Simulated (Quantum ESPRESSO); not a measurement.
## Core-hole calculation of the O K edge in LaTiO3 (Pm-3m)

Aim: the near-edge shape at the O K edge of LaTiO3 (Pm-3m), and what the core hole does to it.

Method: X-ray absorption near-edge structure, plane-wave PAW PBEsol, one-electron final states by a Lanczos continued fraction, without spin-orbit coupling, in Quantum ESPRESSO 7.5.

### Step 1. The structure

Symmetry: Pm-3m, No. 221, cubic system. Conventional cell: a = 3.920 Å, b = 3.920 Å, c = 3.920 Å, α = 90.00°, β = 90.00°, γ = 90.00°. Nearest to La lie 12 O at 2.77 Å. Ti has 6 O at 1.96 Å nearest. Nearest to O lie 2 Ti at 1.96 Å and 4 La at 2.77 Å. Farther neighbours and most contacts between anions are not listed.

### Step 2. The field without a hole

The ground state comes first: it tells whether the system has a gap, which decides how the excited electron is treated.

The PAW data sets are made with ld1.x, with reconstruction data.

File scf.in:

```
&control
   calculation='scf', prefix='x', pseudo_dir='../pp', outdir='tmp', tprnfor=.true.
/
&system
   ibrav=0, nat=5, ntyp=4, nbnd=25
   ecutwfc=75, ecutrho=560
   occupations='smearing', smearing='mv', degauss=0.015
/
&electrons
   conv_thr=5.0e-08, electron_maxstep=120
   mixing_beta=0.5
/
ATOMIC_SPECIES
La 1.0 La.pbesol-spfn-kjpaw.UPF
Ti 1.0 Ti.pbesol-spn-kjpaw.UPF
O3 1.0 O.pbesol-n-kjpaw.UPF
O 1.0 O.pbesol-n-kjpaw.UPF
CELL_PARAMETERS angstrom
  3.92000000 0.00000000 0.00000000
  0.00000000 3.92000000 0.00000000
  0.00000000 0.00000000 3.92000000
ATOMIC_POSITIONS crystal
La   0.00000000 0.00000000 0.00000000
Ti   0.50000000 0.50000000 0.50000000
O3   0.50000000 0.00000000 0.50000000
O    0.00000000 0.50000000 0.50000000
O    0.50000000 0.50000000 0.00000000
K_POINTS automatic
7 7 7 0 0 0
```

Command:

```console
> OMP_NUM_THREADS=1 mpirun --oversubscribe --bind-to none -np 4 pw.x -nk 4 -in scf.in > scf.out
```

The program printed:

```text
     [... banner and references ...]
using ibrav=0 with symmetry is DISCOURAGED, use correct ibrav instead

     G-vector sticks info
     --------------------

     Using Slab Decomposition

     bravais-lattice index     =            0
     lattice parameter (alat)  =       7.4077  a.u.
     unit-cell volume          =     406.4946 (a.u.)^3
     number of atoms/cell      =            5
     number of atomic types    =            4
     number of electrons       =        41.00
     number of Kohn-Sham states=           25
     kinetic-energy cutoff     =      75.0000  Ry
     charge density cutoff     =     560.0000  Ry
     scf convergence threshold =      5.0E-08
     mixing beta               =       0.5000
     number of iterations used =            8  plain     mixing
     Exchange-correlation= SLA  PW   PSX  PSC
                           (   1   4  10   8   0   0   0)

     celldm(1)=   7.407726  celldm(2)=   0.000000  celldm(3)=   0.000000
     celldm(4)=   0.000000  celldm(5)=   0.000000  celldm(6)=   0.000000

     crystal axes: (cart. coord. in units of alat)
               a(1) = (   1.000000   0.000000   0.000000 )
               a(2) = (   0.000000   1.000000   0.000000 )
               a(3) = (   0.000000   0.000000   1.000000 )

     reciprocal axes: (cart. coord. in units 2 pi/alat)
               b(1) = (  1.000000  0.000000  0.000000 )
               b(2) = (  0.000000  1.000000  0.000000 )
               b(3) = (  0.000000  0.000000  1.000000 )

     PseudoPot. #1 for La:     Pseudo is Projector augmented-wave + core cor, Zval = 11.0

     PseudoPot. #2 for Ti:     Pseudo is Projector augmented-wave + core cor, Zval = 12.0

     ../pp/O.pbesol-n-kjpaw.UPF
     Pseudo is Projector augmented-wave + core cor, Zval =  6.0
     Shape of augmentation charge: PSQ
     Using radial grid of 1095 points,  4 beta functions with:
                l(1) =   0
                l(2) =   0
                l(3) =   1
                l(4) =   1
     Q(r) pseudized with 0 coefficients

     ../pp/O.pbesol-n-kjpaw.UPF
     Pseudo is Projector augmented-wave + core cor, Zval =  6.0
     Shape of augmentation charge: PSQ
     Using radial grid of 1095 points,  4 beta functions with:
                l(1) =   0
                l(2) =   0
                l(3) =   1
                l(4) =   1
     Q(r) pseudized with 0 coefficients

     atomic species   valence    mass     pseudopotential
     La               11.00     1.00000     La( 1.00)
     Ti               12.00     1.00000     Ti( 1.00)
     O3                6.00     1.00000     O ( 1.00)
     O                 6.00     1.00000     O ( 1.00)

     16 Sym. Ops., with inversion, found

   Cartesian axes

     site n.     atom                  positions (alat units)
         1        La     tau(   1) = (   0.0000000   0.0000000   0.0000000  )
         2        Ti     tau(   2) = (   0.5000000   0.5000000   0.5000000  )
         3        O3     tau(   3) = (   0.5000000   0.0000000   0.5000000  )
         4        O      tau(   4) = (   0.0000000   0.5000000   0.5000000  )
         5        O      tau(   5) = (   0.5000000   0.5000000   0.0000000  )

     number of k points=    40  Marzari-Vanderbilt smearing, width (Ry)=  0.0150
                       cart. coord. in units 2pi/alat
        k(    1) = (   0.0000000   0.0000000   0.0000000), wk =   0.0058309
        k(    2) = (   0.0000000   0.0000000   0.1428571), wk =   0.0233236
        k(    3) = (   0.0000000   0.0000000   0.2857143), wk =   0.0233236
        k(    4) = (   0.0000000   0.0000000   0.4285714), wk =   0.0233236
        k(    5) = (   0.0000000   0.1428571   0.1428571), wk =   0.0466472
[...]
k(   38) = (   0.4285714   0.1428571   0.4285714), wk =   0.0466472
        k(   39) = (   0.2857143   0.4285714   0.2857143), wk =   0.0466472
        k(   40) = (   0.4285714   0.2857143   0.4285714), wk =   0.0466472

[...]
estimated scf accuracy    <       0.12157725 Ry

     iteration #  4     ecut=    75.00 Ry     beta= 0.50
     Davidson diagonalization with overlap
     ethr =  2.97E-04,  avg # of iterations =  4.9

     total energy              =    -757.66674814 Ry
     estimated scf accuracy    <       0.00801104 Ry

     iteration #  5     ecut=    75.00 Ry     beta= 0.50
     Davidson diagonalization with overlap
     c_bands:  3 eigenvalues not converged
     c_bands:  3 eigenvalues not converged
     c_bands:  1 eigenvalues not converged
     ethr =  1.95E-05,  avg # of iterations = 16.2

     total energy              =    -757.67378069 Ry
     estimated scf accuracy    <       0.00247343 Ry

[...]
c_bands:  2 eigenvalues not converged
[...]
c_bands:  2 eigenvalues not converged
[...]
c_bands:  2 eigenvalues not converged
     c_bands:  1 eigenvalues not converged
     c_bands:  2 eigenvalues not converged
     c_bands:  2 eigenvalues not converged
[...]
c_bands:  2 eigenvalues not converged
[...]
total energy              =    -757.67422758 Ry
[...]
iteration # 13     ecut=    75.00 Ry     beta= 0.50
     Davidson diagonalization with overlap
     ethr =  2.68E-09,  avg # of iterations =  5.8

     total energy              =    -757.67422697 Ry
     estimated scf accuracy    <       0.00000198 Ry

     iteration # 14     ecut=    75.00 Ry     beta= 0.50
     Davidson diagonalization with overlap
     ethr =  2.68E-09,  avg # of iterations =  4.9

     total energy              =    -757.67422717 Ry
     estimated scf accuracy    <       0.00000025 Ry

     iteration # 15     ecut=    75.00 Ry     beta= 0.50
     Davidson diagonalization with overlap
     ethr =  6.07E-10,  avg # of iterations =  6.8

     End of self-consistent calculation

          k = 0.0000 0.0000 0.0000 (  4457 PWs)   bands (ev):

   -42.4893 -18.9679 -18.9679 -18.9679 -18.5998  -5.3397  -4.4406  -4.4405
    -2.1748  -2.1748  -2.1748   9.2572   9.2572   9.2572  10.3161  10.3162
    10.3162  11.6472  11.6472  11.6473  14.5452  14.5452  14.5452  15.1080
    15.1080

          k = 0.0000 0.0000 0.1429 (  4465 PWs)   bands (ev):

   -42.4889 -19.0010 -18.9672 -18.9672 -18.5723  -5.4029  -4.4473  -4.4315
    -2.1577  -2.1577  -1.9849   9.0216   9.1919   9.1919  10.0722  10.1080
[...]
15.4837

          k = 0.0000 0.0000 0.2857 (  4460 PWs)   bands (ev):

[...]
16.1560

          k = 0.0000 0.0000 0.4286 (  4456 PWs)   bands (ev):

[...]
16.4394

          k = 0.0000 0.1429 0.1429 (  4467 PWs)   bands (ev):

[...]
15.8900

[...]
k = 0.4286 0.1429 0.4286 (  4472 PWs)   bands (ev):

[...]
16.5869

          k = 0.2857 0.4286 0.2857 (  4473 PWs)   bands (ev):

[...]
16.5757

          k = 0.4286 0.2857 0.4286 (  4470 PWs)   bands (ev):

   -42.4848 -19.0522 -19.0499 -19.0174 -18.4661  -4.6305  -4.3837  -4.2360
    -2.4632  -2.2458  -2.0871   7.6514   8.0779   8.3282   8.6832   8.7065
     8.8901  10.9977  11.0577  11.4821  16.2014  16.2261  16.3413  16.4718
    16.6202

     the Fermi energy is    15.3431 ev

!    total energy              =    -757.67422737 Ry
     total all-electron energy =    -19136.975610 Ry
     estimated scf accuracy    <       0.00000002 Ry
     smearing contrib. (-TS)   =       0.00056957 Ry
     internal energy E=F+TS    =    -757.67479694 Ry

     The total energy is F=E-TS. E is the sum of the following terms:
     one-electron contribution =     -58.93530210 Ry
     hartree contribution      =      58.33850300 Ry
     xc contribution           =    -113.08873634 Ry
     ewald contribution        =    -225.16611670 Ry
     one-center paw contrib.   =    -418.82314481 Ry

     convergence has been achieved in  15 iterations

     Forces acting on atoms (cartesian axes, Ry/au):

     atom    1 type  1   force =     0.00000000    0.00000000    0.00000000
     atom    2 type  2   force =     0.00000000    0.00000000    0.00000000
     atom    3 type  3   force =     0.00000000    0.00000000    0.00000000
     atom    4 type  4   force =     0.00000000    0.00000000    0.00000000
     atom    5 type  4   force =     0.00000000    0.00000000    0.00000000

     Total force =     0.000000     Total SCF correction =     0.000000

     XML data file, charge density, pseudopotentials, collected wavefunctions

=------------------------------------------------------------------------------=
   JOB DONE.
=------------------------------------------------------------------------------=
```

Run time: 44 s. Hardware: 4 MPI ranks of Intel Xeon 6975P-C (Granite Rapids), shared host; peak memory 0.34 GiB.

Absorbing atoms carry a label of their own (element plus a letter or digit), as the spectrum program needs them as separate species.

The mesh shows no gap, so the system is treated as a metal and the core electron is put at the Fermi level (neutral cell).

### Step 3. Spectrum without a core hole, O atom 3

Without a hole the spectrum is the empty density of states of the right symmetry on the absorber, weighted by matrix elements. It needs only the small cell and serves as the baseline.

The absorber has 2 Ti at 1.96 Å (linear, site symmetry 4/mmm).

File xspectra.in:

```
&input_xspectra
   calculation='xanes_dipole', edge='K'
   prefix='x', outdir='tmp', xiabs=3, xe0=15.3431
   xonly_plot=.false., x_save_file='xanes.sav'
   xniter=3000, xcheck_conv=20, xerror=0.005
   xcoordcrys=.false., xepsilon(1)=1, xepsilon(2)=0, xepsilon(3)=0
/
&plot
   xnepoint=413, xemin=-10, xemax=45, terminator=.true., cut_occ_states=.true.
   xgamma=0.4
/
&pseudos
   filecore='../O.wfc'
/
&cut_occ
   cut_desmooth=0.1, cut_stepl=0.05, cut_stepu=0.05, cut_ierror=1e-5
/
8 8 8 0 0 0
```

Command:

```console
> OMP_NUM_THREADS=1 mpirun --oversubscribe --bind-to none -np 4 xspectra.x -nk 4 -in xspectra.in > xspectra.out
```

The program printed:

```text
     [... banner and references ...]
Reading input_file

     calculation: xanes_dipole

     xepsilon  [cartesian coordinates]:   1.000000   0.000000   0.000000

     xonly_plot: FALSE
        => complete calculation: Lanczos + spectrum plot

     filecore (core-wavefunction file): ../O.wfc

     main plot parameters:
        cut_occ_states: TRUE
        gamma_mode:  constant
        -> using xgamma [eV]:  0.40
        xemin [eV]: -10.00
        xemax [eV]:  45.00
        xnepoint:  413
        xe0 [eV]:  15.343100 (energy zero read in input file)

[...]
Results of STEP 1 successfully written in x_save_file
     x_save_file name:
     ->  xanes.sav
     x_save_file version:  2

     ... End STEP 1 ...

     ... Begin STEP 2 ...

     The spectrum is calculated using the following parameters:
        xe0 [eV]:   15.3431
        the occupied states are elimintate from the spectrum
        xemin [eV]: -10.00
        xemax [eV]:  45.00
        xnepoint:  413
        constant broadening parameter [eV]:    0.400
        Core level energy [eV]:  -543.1
         (from electron binding energy of neutral atoms in X-ray data booklet)

     Cross-section successfully written in xanes.dat

     ... End STEP 2 ...

                                END JOB XSpectra
```

Run time: 3 min. Hardware: 4 MPI ranks; peak memory 0.3 GiB; 12 min of CPU time.

The O K spectrum, O atom 3, no core hole (energy from the energy zero of the input (xe0, at the border of filled and empty states); intensity scaled to a mean of 1 over the first 20 eV; the points at xe0, where the cut of filled states can leave a spike, are interpolated):

```csv
E (eV),intensity
-2.0,0.07
-1.5,0.09
-1.0,0.12
-0.5,0.19
0.0,0.42
0.5,0.70
1.0,1.04
1.5,1.54
2.0,1.35
2.5,1.35
3.0,1.62
3.5,1.85
4.0,2.10
4.5,1.91
5.0,1.38
5.5,1.13
6.0,0.95
6.5,0.64
7.0,0.57
7.5,0.54
8.0,0.65
8.5,0.66
9.0,0.46
9.5,0.44
10.0,0.57
10.5,0.80
11.0,0.75
11.5,0.93
12.0,1.25
12.5,1.27
13.0,1.39
13.5,1.43
14.0,1.44
14.5,1.17
15.0,0.94
15.5,0.70
16.0,0.61
16.5,0.68
17.0,0.82
17.5,0.73
18.0,0.67
18.5,0.81
19.0,0.91
19.5,0.75
20.0,0.59
20.5,0.57
21.0,0.55
21.5,0.55
22.0,0.48
22.5,0.40
23.0,0.32
23.5,0.30
24.0,0.30
24.5,0.33
25.0,0.32
25.5,0.33
26.0,0.37
26.5,0.41
27.0,0.49
27.5,0.58
28.0,0.60
28.5,0.69
29.0,0.76
29.5,0.82
30.0,0.75
30.5,0.73
31.0,0.81
31.5,0.84
32.0,0.79
```

Main maxima below 24 eV (height): 1.6 eV (1.58), 4.2 eV (2.12), 10.6 eV (0.80), 13.8 eV (1.53), 17.0 eV (0.82) and 18.8 eV (0.93). A K edge sees empty p states; the first features are O p mixed into the empty d states of the Ti neighbours, and the broad ones above probably into the cations' higher empty bands.

### Step 4. Another broadening

The final state's lifetime shortens with energy, so measured features broaden above the edge; the saved Lanczos coefficients are redrawn with a width that grows.

File xspectra_plot.in:

```
&input_xspectra
   calculation='xanes_dipole', edge='K'
   prefix='x', outdir='tmp', xiabs=3, xe0=15.3431
   xonly_plot=.true., x_save_file='xanes.sav'
   xniter=3000, xcheck_conv=20, xerror=0.005
   xcoordcrys=.false., xepsilon(1)=1, xepsilon(2)=0, xepsilon(3)=0
/
&plot
   xnepoint=413, xemin=-10, xemax=45, terminator=.true., cut_occ_states=.true.
   gamma_mode='variable', gamma_energy(1)=4, gamma_energy(2)=25, gamma_value(1)=0.3, gamma_value(2)=2.5
/
&pseudos
   filecore='../O.wfc'
/
&cut_occ
   cut_desmooth=0.1, cut_stepl=0.05, cut_stepu=0.05, cut_ierror=1e-5
/
8 8 8 0 0 0
```

Command:

```console
> OMP_NUM_THREADS=1 xspectra.x -in xspectra_plot.in > xspectra_plot.out
```

The program printed:

```text
     [... banner and references ...]
Reading input_file
     -------------------------------------------------------------------------

     calculation: xanes_dipole

     xonly_plot: TRUE
        => only the spectrum plot

     main plot parameters:
        cut_occ_states: TRUE
        gamma_mode:  variable
        -> first, constant up to point ( 4.00, 0.30) [eV]
        -> then, linear up to point (25.00, 2.50) [eV]
        -> finally, constant up to xemax
        xemin [eV]: -10.00
        xemax [eV]:  45.00
        xnepoint:  413
[...]
xemin [eV]: -10.00
        xemax [eV]:  45.00
        xnepoint:  413
        energy-dependent broadening parameter:
         -> first, constant up to point ( 4.00, 0.30) [eV]
         -> then, linear up to point (25.00, 2.50) [eV]
         -> finally, constant up to xemax
        Core level energy [eV]:  -543.1
         (from electron binding energy of neutral atoms in X-ray data booklet)

     Cross-section successfully written in xanes.dat

     -------------------------------------------------------------------------
                                END JOB XSpectra
     -------------------------------------------------------------------------
[key lines of the parts left out:]
Fermi level [eV]:  15.6952
```

It took 9.2 s on 1 MPI rank; peak memory 0.06 GiB.

With a Lorentzian half width 0.3 eV up to 4 eV, rising linearly to 2.5 eV at 25 eV, the maxima are 1.6 eV (1.78), 4.2 eV (2.29), 8.2 eV (0.67) and 13.2 eV (1.16).

### Step 5. Reference energy of the supercell

The photon energy needs a difference of total energies, so the cell and mesh of the coming hole run are first run without a hole.

File scf.in:

```
&control
   calculation='scf', prefix='x', pseudo_dir='../pp', outdir='tmp', tprnfor=.true.
/
&system
   ibrav=0, nat=10, ntyp=3, nbnd=50
   ecutwfc=75, ecutrho=560
   occupations='smearing', smearing='mv', degauss=0.015
/
&electrons
   conv_thr=1.0e-07, electron_maxstep=120
   mixing_beta=0.5
/
ATOMIC_SPECIES
La 1.0 La.pbesol-spfn-kjpaw.UPF
Ti 1.0 Ti.pbesol-spn-kjpaw.UPF
O 1.0 O.pbesol-n-kjpaw.UPF
CELL_PARAMETERS angstrom
  3.92000000 0.00000000 3.92000000
  0.00000000 3.92000000 3.92000000
  -3.92000000 0.00000000 3.92000000
ATOMIC_POSITIONS crystal
La   0.00000000 0.00000000 0.00000000
La   0.50000000 0.00000000 0.50000000
Ti   0.25000000 0.50000000 0.75000000
Ti   0.75000000 0.50000000 0.25000000
O    0.50000000 0.00000000 0.00000000
O    0.00000000 0.00000000 0.50000000
O    0.00000000 0.50000000 0.00000000
O    0.50000000 0.50000000 0.50000000
O    0.00000000 0.50000000 0.50000000
O    0.50000000 0.50000000 0.00000000
K_POINTS automatic
7 7 7 0 0 0
```

Command:

```console
> OMP_NUM_THREADS=1 mpirun --oversubscribe --bind-to none -np 4 pw.x -nk 4 -in scf.in > scf.out
```

The program printed:

```text
     [... banner and references ...]
[banner, memory and clock lines left out]
Found identity + ( -0.5000  0.0000 -0.5000) symmetry
     This is a supercell, fractional translations are disabled
     using ibrav=0 with symmetry is DISCOURAGED, use correct ibrav instead

     G-vector sticks info

     bravais-lattice index     =            0
     lattice parameter (alat)  =      10.4761  a.u.
     unit-cell volume          =     812.9892 (a.u.)^3
[...]
atom    1 type  1   force =     0.00000000    0.00000000    0.00000000
     atom    2 type  1   force =    -0.00000000   -0.00000000    0.00000000
     atom    3 type  2   force =    -0.00000000   -0.00000000    0.00000000
[...]
atom    9 type  3   force =     0.00000000    0.00000000   -0.00000000
     atom   10 type  3   force =     0.00000000    0.00000000   -0.00000000

     Total force =     0.000000     Total SCF correction =     0.000000

     XML data file, charge density, pseudopotentials, collected wavefunctions
[key lines of the parts left out:]
!    total energy              =   -1515.34649115 Ry
the Fermi energy is    15.3910 ev
convergence has been achieved in  16 iterations
```

Wall time 1.9 min (4 MPI ranks); peak memory 0.61 GiB.

Reference energy: -520743.608 eV with the cores included.

[end of part 1 of 3]

[Banner, clock and machine lines of the logs are left out without a mark of their own.]

[Logs are printed without paths, hosts, clocks, repeated set-up lines and the standing remarks that a program may print on its own settings, such as how far it seeks lower states.]

[Hosts, paths, dates, database ids (printed as entryN), source tags and the programs' standing remarks are cut or masked in the printed files.]

[Lists of maxima count a maximum above −3 eV only where it reaches 4 % of the highest in the window and stands out from its surroundings by 2 % of it (1.5 % where it reaches 55 %); shoulders and weaker maxima are passed over, and of the rest the first, up to two pre-edge ones and the few strongest are named.]
